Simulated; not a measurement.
# Calculated records

```
Lattice dynamics of C (Fd-3m, 2 atoms in the cell)
1.0
     0.00000    1.78577    1.78577
     1.78577    0.00000    1.78577
     1.78577    1.78577    0.00000
C
2
Direct
  0.00000 0.00000 0.00000
  0.25000 0.25000 0.25000
# method: DFT PBE, scalar-relativistic, plane waves, PAW
# program: unnamed code
# settings of one run: cutoff 420 eV, 10×10×10 k-mesh, fixed occupations
# cost: 3 runs, 1.2 s in all on 4 threads of AMD EPYC 9R45, shared host (the runs of this entry)
# notes: These are harmonic frequencies at zero temperature: anharmonic shifts, linewidths and thermal expansion are left out.
# space group after relaxation (within 0.01 Å): Fd-3m
# volume per atom: 5.69 Å³
# gap on the k-mesh: 4.17 eV
# highest optical mode at the zone centre (no LO-TO term): 1290 cm⁻¹
# lowest optical zone-centre mode: 1290 cm⁻¹
# imaginary modes at Γ (the only wavevector solved): none
```

[Logs are printed without paths, hosts, clocks, repeated set-up lines and the standing remarks that a program may print on its own settings, such as how far it seeks lower states.]

[Hosts, paths, dates, database ids (printed as entryN), source tags and the programs' standing remarks are cut or masked in the printed files.]
